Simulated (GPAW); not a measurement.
# The (100) face of bcc Ta (8-atom slab): surface electronic structure

Aim: the bands that angle-resolved photoemission would see on the (100) face of bcc Ta (8-atom slab), and the vacuum level. Spin–orbit coupling is left out of the bands unless a step names it.

Calculated with GPAW 26.7.0; DFT, PBEsol, PAW datasets of GPAW, plane waves, scalar-relativistic.

Report form: the programs' logs are mostly left out.

### Step 1. Set-up

It takes space group Im-3m (No. 229, cubic). Conventional cell: a = 3.303 Å, b = 3.303 Å, c = 3.303 Å, α = 90.00°, β = 90.00°, γ = 90.00°. Nearest to Ta lie 8 Ta at 2.86 Å.

Coordinates:

```xyz
1
Lattice="-1.6513 1.6513 1.6513 1.6513 -1.6513 1.6513 1.6513 1.6513 -1.6513" Properties=species:S:1:pos:R:3 pbc="T T T"
Ta    0.0000    0.0000    0.0000
```

### Step 2. The crystal that the slab is cut from

The crystal itself, as given and without relaxation, is the reference for what the surface changes.

Contents of run.py:

```python
import json
import numpy as np
from ase import Atoms
from ase.parallel import paropen
from gpaw import GPAW, PW, FermiDirac, Mixer, MixerDif, setup_paths

setup_paths.insert(0, '.')
atoms = Atoms(['Ta'],
              cell=[[-1.65128, 1.65128, 1.65128], [1.65128, -1.65128, 1.65128], [1.65128, 1.65128, -1.65128]],
              scaled_positions=[[0.0, 0.0, 0.0]],
              pbc=(True, True, True))
params = dict(mode=PW(420),
              xc='PBEsol',
              kpts={'size': (10, 10, 10), 'gamma': True},
              occupations=FermiDirac(0.05),
              nbands=-4,
              maxiter=200,
              txt='gs.txt')
atoms.calc = calc = GPAW(**params)
atoms.get_potential_energy()
ef = calc.get_fermi_level()
nk, ns = len(calc.get_ibz_k_points()), calc.get_number_of_spins()
out = dict(free=atoms.get_potential_energy(force_consistent=True), ef=ef, nel=calc.get_number_of_electrons(), cell=atoms.cell[:], frac=atoms.get_scaled_positions(wrap=False),
           eig=[[calc.get_eigenvalues(k, s) for k in range(nk)] for s in range(ns)], forces=atoms.get_forces(apply_constraint=False))
with paropen('out.json', 'w') as f:
    json.dump(out, f, default=lambda a: a.tolist())
```

Run with:

```sh
$ gpaw-setup -f PBEsol Ta > setup.log
$ OMP_NUM_THREADS=1 mpirun -n 8 gpaw python run.py > run.log
```

Wall time 3.7 s (8 MPI ranks of Arm Neoverse V1, shared host).

This step gave:

```
free energy  : -10.59 eV
Fermi energy : 11.66 eV
```

### Step 3. Relaxation

System of this step: Ta. The cell holds 8 atoms: 8 Ta. Cell: a = 3.303 Å, b = 3.303 Å, c = 24.559 Å, α = 90.0°, β = 90.0°, γ = 90.0°. It derives from Ta. How the cell was made: stoichiometric; both faces alike. Regions: L1, 1 atom (1 Ta); L2, 1 atom (1 Ta); L3, 1 atom (1 Ta); mid, 2 atoms (2 Ta); rest, 3 atoms (3 Ta). Vacuum lies along c.

The cut or typed positions aren't at rest, and spectra shift with geometry, so the relaxation comes first. 2 atoms are held to stand for the bulk.

Contents of run.py:

```python
import json
import numpy as np
from ase import Atoms
from ase.parallel import paropen
from gpaw import GPAW, PW, FermiDirac, Mixer, MixerDif, setup_paths
from ase.constraints import FixAtoms
from ase.optimize import BFGS

setup_paths.insert(0, '.')
atoms = Atoms(['Ta', 'Ta', 'Ta', 'Ta', 'Ta', 'Ta', 'Ta', 'Ta'],
              cell=[[3.30256, 0.0, 0.0], [0.0, 3.30256, 0.0], [0.0, 0.0, 24.55896]],
              scaled_positions=[[1.0, 1.0, 0.735331], [0.5, 0.5, 0.668093], [1.0, 1.0, 0.600856], [0.5, 0.5, 0.533619], [1.0, 1.0, 0.466381], [0.5, 0.5, 0.399144], [1.0, 1.0, 0.331907], [0.5, 0.5, 0.264669]],
              pbc=(True, True, True))
params = dict(mode=PW(420),
              xc='PBEsol',
              kpts={'size': (10, 10, 1), 'gamma': True},
              occupations=FermiDirac(0.05),
              nbands=-8,
              maxiter=200,
              txt='gs.txt',
              mixer=Mixer(0.05, 8, 80))
atoms.set_constraint(FixAtoms([3, 4]))
atoms.calc = calc = GPAW(**params)
opt = BFGS(atoms, trajectory='relax.traj', logfile='relax.log')
done = opt.run(fmax=0.03, steps=45)
atoms.get_potential_energy()
ef = calc.get_fermi_level()
nk, ns = len(calc.get_ibz_k_points()), calc.get_number_of_spins()
out = dict(free=atoms.get_potential_energy(force_consistent=True), ef=ef, nel=calc.get_number_of_electrons(), cell=atoms.cell[:], frac=atoms.get_scaled_positions(wrap=False),
           eig=[[calc.get_eigenvalues(k, s) for k in range(nk)] for s in range(ns)], forces=atoms.get_forces(apply_constraint=False), done=bool(done))
out['v'] = calc.get_electrostatic_potential().mean(axis=(0, 1))
with paropen('out.json', 'w') as f:
    json.dump(out, f, default=lambda a: a.tolist())
```

Elapsed: 5.4 min, on 8 MPI ranks.

Relaxation path:

| step | energy less that of the first step (eV) | largest force (eV/Å) |
| --- | --- | --- |
| 1 | 0.0000 | 1.6193 |
| 2 | -0.1141 | 1.4444 |
| 3 | -0.3226 | 1.0608 |
| 4 | -0.3800 | 0.3028 |
| 5 | -0.3857 | 0.2840 |
| 6 | -0.4008 | 0.2074 |
| 7 | -0.4025 | 0.2219 |
| 8 | -0.4190 | 0.0860 |
| 9 | -0.4194 | 0.0352 |
| 10 | -0.4197 | 0.0133 |

The atoms that moved most (Å):

| atom | dx | dy | dz | length |
| --- | --- | --- | --- | --- |
| Ta1 | 0.000 | 0.000 | -0.232 | 0.232 |
| Ta8 | 0.000 | 0.000 | 0.232 | 0.232 |
| Ta3 | 0.000 | 0.000 | 0.016 | 0.016 |
| Ta6 | 0.000 | 0.000 | -0.015 | 0.015 |

Final coordinates:

```xyz
8
Lattice="3.3026 0.0000 0.0000 0.0000 3.3026 0.0000 0.0000 0.0000 24.5590" Properties=species:S:1:pos:R:3
Ta    3.3026    3.3026   17.8268
Ta    1.6513    1.6513   16.4054
Ta    3.3026    3.3026   14.7719
Ta    1.6513    1.6513   13.1051
Ta    3.3026    3.3026   11.4538
Ta    1.6513    1.6513    9.7872
Ta    3.3026    3.3026    8.1535
Ta    1.6513    1.6513    6.7320
```

This step gave:

* free energy: -80.9954 eV
* Fermi energy: 4.656 eV
* work function, upper face: 3.874 eV
* work function, lower face: 3.874 eV

The relaxation ends 52 meV an atom lower, with a reported largest force of 0.013 eV/Å.

### Step 4. Bands by layer

The main run: bands along the zone's path, each state's share in the top and middle regions, the DOS and the planar potential.

Contents of run.py:

```python
import json
import numpy as np
from ase import Atoms
from ase.parallel import paropen
from gpaw import GPAW, PW, FermiDirac, Mixer, MixerDif, setup_paths

setup_paths.insert(0, '.')
atoms = Atoms(['Ta', 'Ta', 'Ta', 'Ta', 'Ta', 'Ta', 'Ta', 'Ta'],
              cell=[[3.30256, 0.0, 0.0], [0.0, 3.30256, 0.0], [0.0, 0.0, 24.55896]],
              scaled_positions=[[1.0, 1.0, 0.725877], [0.5, 0.5, 0.668003], [1.0, 1.0, 0.601488], [0.5, 0.5, 0.533619], [1.0, 1.0, 0.466381], [0.5, 0.5, 0.398519], [1.0, 1.0, 0.331998], [0.5, 0.5, 0.274118]],
              pbc=(True, True, True))
params = dict(mode=PW(420),
              xc='PBEsol',
              kpts={'size': (12, 12, 1), 'gamma': True},
              occupations=FermiDirac(0.05),
              nbands=-10,
              maxiter=200,
              txt='gs.txt',
              mixer=Mixer(0.05, 8, 80))
atoms.calc = calc = GPAW(**params)
atoms.get_potential_energy()
ef = calc.get_fermi_level()
nk, ns = len(calc.get_ibz_k_points()), calc.get_number_of_spins()
out = dict(free=atoms.get_potential_energy(force_consistent=True), ef=ef, nel=calc.get_number_of_electrons(), cell=atoms.cell[:], frac=atoms.get_scaled_positions(wrap=False),
           eig=[[calc.get_eigenvalues(k, s) for k in range(nk)] for s in range(ns)], forces=atoms.get_forces(apply_constraint=False))
out['v'] = calc.get_electrostatic_potential().mean(axis=(0, 1))
out['site_potential'] = calc.get_atomic_electrostatic_potentials()
dos = calc.dos(shift_fermi_level=False)
e = ef + np.arange(-30, 12, 0.05)
out['e'], out['dos'] = e - ef, dos.raw_dos(e, width=0.15)
kpts = [[0.5, 0.5, 0.0], [0.475, 0.475, 0.0], [0.45, 0.45, 0.0], [0.425, 0.425, 0.0], ..., [0.5, 0.464286, 0.0]]  # list cut here
bands = calc.fixed_density(kpts=kpts, symmetry='off', txt='bands.txt', convergence={'bands': -2})
out['band_e'] = [[bands.get_eigenvalues(k, s) for k in range(len(kpts))] for s in range(ns)]
bands.write('bands.gpw', mode='all')
with paropen('out.json', 'w') as f:
    json.dump(out, f, default=lambda a: a.tolist())
```

Wall time 2.2 min (8 MPI ranks); 17 min of CPU time.

This step gave:

```yaml
free_energy: -80.9841 eV
fermi_energy: 4.667 eV
work_function_upper_face: 3.873 eV
work_function_lower_face: 3.873 eV
dos_at_the_fermi_level: 8.147 states/eV/cell
```

A(k,E), total over k along the path and E. Zero: Fermi level.

Ten even steps from '0' (0.0 eV⁻¹) to '9' (15.0 eV⁻¹), each cell a mean:
```
003100100123432331121021021100
210341122346664101223434312102
021013334446875431122123421110
001000013544345323521123122100
221211244232113542145432233232
223444542310001255531100255422
567788433000000013435643223455
987554331111111110144466644799
012323420000000101110001234310
222333343210001011100000022223
000123244232322222110001221000
111111102432223432223232342211
112100010033333111212335532111
221100000100100111123442001222
000011000001110000132100000000
000001101000000001110000000000
000000110100000100100000000000
000000000001110001000000000000
000000001000000010000000000000
000000000010001000000000000000
000000000101110100000000000000
000000000001110000000000000000
```
Columns: k along the path (Å⁻¹) from 0 to 3.25; rows upwards: E (eV) from -7.7 to 1.50.

A(k,E), top over k along the path and E. Zero: Fermi level.

Values in eV⁻¹, 12 rows by 16 columns, each cell a mean:
```
0.19 1.54 1.03 0.80 0.85 1.60 2.25 1.99 1.39 0.67 0.65 0.65 1.13 1.20 1.05 0.21
0.23 0.22 1.15 1.59 2.20 2.34 2.87 2.16 1.32 0.84 0.63 0.59 1.20 1.33 0.49 0.21
0.60 0.60 0.49 0.80 1.01 1.41 0.87 1.54 2.00 1.25 1.28 1.23 0.88 0.82 0.82 0.62
2.67 2.52 2.19 1.46 1.23 0.24 0.06 0.08 0.67 2.01 2.11 1.97 0.98 1.08 1.83 2.69
0.97 1.27 1.71 1.64 0.42 0.26 0.23 0.25 0.38 0.48 0.61 0.68 1.52 1.71 1.64 0.98
0.66 0.74 1.18 1.39 1.58 0.90 0.68 0.79 0.70 0.36 0.18 0.09 0.56 1.05 0.64 0.65
0.78 0.73 0.37 0.36 0.67 1.46 1.33 1.44 1.32 1.15 1.07 1.23 1.32 1.19 0.76 0.80
0.38 0.27 0.38 0.33 0.26 0.35 0.61 0.46 0.35 0.40 0.99 1.16 0.72 0.09 0.34 0.40
0.02 0.02 0.09 0.34 0.30 0.11 0.05 0.05 0.28 0.47 0.29 0.05 0.02 0.02 0.02 0.02
0.01 0.01 0.01 0.14 0.34 0.30 0.36 0.36 0.25 0.31 0.02 0.01 0.01 0.01 0.01 0.01
0.00 0.00 0.01 0.01 0.27 0.41 0.14 0.31 0.41 0.04 0.01 0.01 0.01 0.01 0.00 0.00
0.00 0.00 0.00 0.01 0.03 0.23 0.51 0.33 0.08 0.01 0.00 0.00 0.00 0.00 0.00 0.00
```
Columns: k along the path (Å⁻¹) from 0 to 3.25; rows upwards: E (eV) from -7.7 to 1.50.

A(k,E), middle over k along the path and E. Zero: Fermi level.

Values in eV⁻¹, 12 rows by 16 columns, each cell a mean:
```
0.7 0.2 0.2 0.2 0.4 1.3 2.1 1.5 0.7 0.8 1.2 1.3 1.0 0.2 0.1 0.7
1.0 0.9 0.2 0.4 1.0 2.4 2.8 2.6 2.1 1.8 1.6 1.2 1.6 0.7 1.1 1.0
0.9 1.5 1.6 2.1 2.7 1.0 0.5 0.9 1.8 1.9 2.3 2.2 1.7 2.7 1.6 1.0
2.3 3.4 4.6 3.1 0.9 0.2 0.1 0.1 0.6 1.3 1.3 1.6 2.1 2.5 3.0 2.3
3.1 1.8 0.9 1.4 1.0 0.6 0.5 0.5 0.6 0.3 0.8 0.7 1.0 1.3 1.8 3.0
0.9 1.0 1.6 1.3 1.7 1.5 1.3 1.4 1.3 1.3 0.5 0.1 0.1 0.8 1.0 0.9
0.4 0.7 0.6 0.6 0.7 1.3 1.2 1.3 1.1 0.7 0.8 1.8 2.4 2.2 0.6 0.4
1.1 0.8 0.5 0.4 0.3 0.4 0.7 0.5 0.4 0.6 1.6 1.5 0.9 0.2 1.0 1.2
0.0 0.0 0.3 0.4 0.4 0.1 0.1 0.1 0.4 0.6 0.4 0.1 0.0 0.0 0.0 0.0
0.0 0.0 0.0 0.3 0.3 0.4 0.4 0.4 0.2 0.5 0.0 0.0 0.0 0.0 0.0 0.0
0.0 0.0 0.0 0.0 0.5 0.2 0.1 0.1 0.5 0.1 0.0 0.0 0.0 0.0 0.0 0.0
0.0 0.0 0.0 0.0 0.1 0.6 0.7 0.6 0.2 0.0 0.0 0.0 0.0 0.0 0.0 0.0
```
Columns: k along the path (Å⁻¹) from 0 to 3.25; rows upwards: E (eV) from -7.7 to 1.50.

Peaks of A(k,E) at the labelled points: for each region the eleven nearest the zero at most, each over 6 % of that point's highest, and the highest may be left out; weight and spread sum the levels within three half widths or 0.3 eV, so near peaks share levels. Peaks of the spectral function, the first 40 of 85 rows:

| point | weight on | E (eV) | A (1/eV) | weight near the peak | rms spread of levels (eV) |
| --- | --- | --- | --- | --- | --- |
| M | total | -3.54 | 12.67 | 2 | 0 |
| M | total | -2.36 | 12.77 | 2 | 0 |
| M | total | -1.64 | 26.6 | 8 | 0.104 |
| M | total | -1.44 | 27.6 | 10 | 0.143 |
| M | total | -1.26 | 15.31 | 6 | 0.08 |
| M | total | -0.92 | 13.02 | 2 | 0 |
| M | total | -0.22 | 12.92 | 2 | 0 |
| M | total | 0.84 | 12.83 | 2 | 0 |
| M | top | -3.54 | 3.849 | 0.61 | 0 |
| M | top | -2.36 | 3.82 | 0.603 | 0 |
| M | top | -1.64 | 2.757 | 1.374 | 0.093 |
| M | top | -1.44 | 6.856 | 2.193 | 0.132 |
| M | top | -1.26 | 5.796 | 1.826 | 0.084 |
| M | top | -0.92 | 4.239 | 0.657 | 0 |
| M | top | -0.22 | 2.718 | 0.419 | 0 |
| M | top | 0.84 | 1.532 | 0.235 | 0 |
| M | middle | -4.18 | 6.115 | 0.957 | 0 |
| M | middle | -3.54 | 1.555 | 0.238 | 0 |
| M | middle | -2.36 | 4.892 | 0.766 | 0 |
| M | middle | -1.64 | 15.53 | 3.346 | 0.09 |
| M | middle | -1.44 | 6.808 | 3.528 | 0.113 |
| M | middle | -1.28 | 1.987 | 1.095 | 0.064 |
| M | middle | -0.92 | 3.535 | 0.544 | 0 |
| M | middle | -0.22 | 4.607 | 0.714 | 0 |
| M | middle | 0.84 | 8.186 | 1.284 | 0 |
| Γ | total | -3.68 | 8.045 | 3 | 0.109 |
| Γ | total | -3.26 | 10.59 | 2 | 0.025 |
| Γ | total | -2.9 | 7.509 | 2 | 0.067 |
| Γ | total | -2.78 | 7.23 | 2 | 0.067 |
| Γ | total | -1.76 | 6.317 | 1 | 0 |
| Γ | total | -0.34 | 6.679 | 1 | 0 |
| Γ | total | 0.02 | 12.19 | 2 | 0.013 |
| Γ | total | 0.64 | 29.24 | 10 | 0.137 |
| Γ | total | 0.76 | 18.58 | 9 | 0.118 |
| Γ | total | 0.88 | 15.76 | 8 | 0.105 |
| Γ | total | 1.42 | 13.47 | 3 | 0.044 |
| Γ | top | -2.9 | 1.554 | 0.479 | 0.065 |
| Γ | top | -2.78 | 1.987 | 0.479 | 0.065 |
| Γ | top | -1.76 | 1.08 | 0.169 | 0 |
| Γ | top | -0.34 | 1.401 | 0.198 | 0 |

The planar mean, electrostatic potential oscillates, so the rows of the table below give means over windows of 1.64 Å about each position, cut where the curve ends. Its maxima inside the range that stand out by 2 % of the span (Å: eV): 7.5: -10.5, 9.0: -7.07, 10.6: -6.49, 12.3: -6.56, 13.9: -6.49, 15.6: -7.07, 17.1: -10.5. Its minima: 6.8: -17.8, 8.2: -17.3, 9.8: -17.1, 11.5: -17.0, 13.1: -17.0, 14.7: -17.1, 16.4: -17.3, 17.8: -17.8.

From the Fermi level. Table of planar mean, electrostatic potential by z; means over each step:

| z (Å) | planar mean, electrostatic potential (eV) |
| --- | --- |
| 0.82 | 3.87 |
| 2.46 | 3.87 |
| 4.10 | 3.65 |
| 5.74 | -2.92 |
| 7.38 | -14.5 |
| 9.02 | -11.9 |
| 10.66 | -11.4 |
| 12.30 | -11.5 |
| 13.94 | -11.5 |
| 15.58 | -11.9 |
| 17.22 | -14.4 |
| 18.86 | -2.46 |
| 20.50 | 3.67 |
| 22.14 | 3.87 |
| 23.78 | 3.87 |

The DOS by E, zero at the Fermi level; read off at these points:

| E (eV) | DOS (states/eV/cell) |
| --- | --- |
| -8.95 | 0 |
| -8.65 | 0 |
| -8.45 | 0 |
| -8.15 | 0 |
| -7.85 | 0.021 |
| -7.55 | 0.299 |
| -7.35 | 0.249 |
| -7.05 | 0.658 |
| -6.75 | 0.37 |
| -6.55 | 0.693 |
| -6.25 | 0.643 |
| -5.95 | 1.04 |
| -5.75 | 0.93 |
| -5.45 | 1.70 |
| -5.15 | 1.32 |
| -4.85 | 1.53 |
| -4.65 | 2.00 |
| -4.35 | 4.30 |
| -4.05 | 4.44 |
| -3.85 | 4.64 |
| -3.55 | 6.82 |
| -3.25 | 8.44 |
| -3.05 | 8.37 |
| -2.75 | 7.39 |
| -2.45 | 5.27 |
| -2.15 | 3.77 |
| -1.95 | 6.52 |
| -1.65 | 13.3 |
| -1.55 | 13.7 |
| -1.35 | 11.7 |
| -1.15 | 10.5 |
| -0.85 | 13.1 |
| -0.55 | 10.2 |
| -0.45 | 11.4 |
| -0.35 | 11.2 |
| -0.05 | 8.83 |
| 0.25 | 5.49 |
| 0.55 | 10.8 |
| 0.75 | 10.0 |
| 1.05 | 5.82 |

[end of part 1 of 2]

[Logs are printed without paths, hosts, clocks, repeated set-up lines and the standing remarks that a program may print on its own settings, such as how far it seeks lower states.]

[Hosts, paths, dates, database ids (printed as entryN), source tags and the programs' standing remarks are cut or masked in the printed files.]

[Maps of the electrostatic potential energy from the unnamed code leave out the sawtooth potential of an applied field or a dipole correction, so their vacuum need not be flat; work functions include it.]
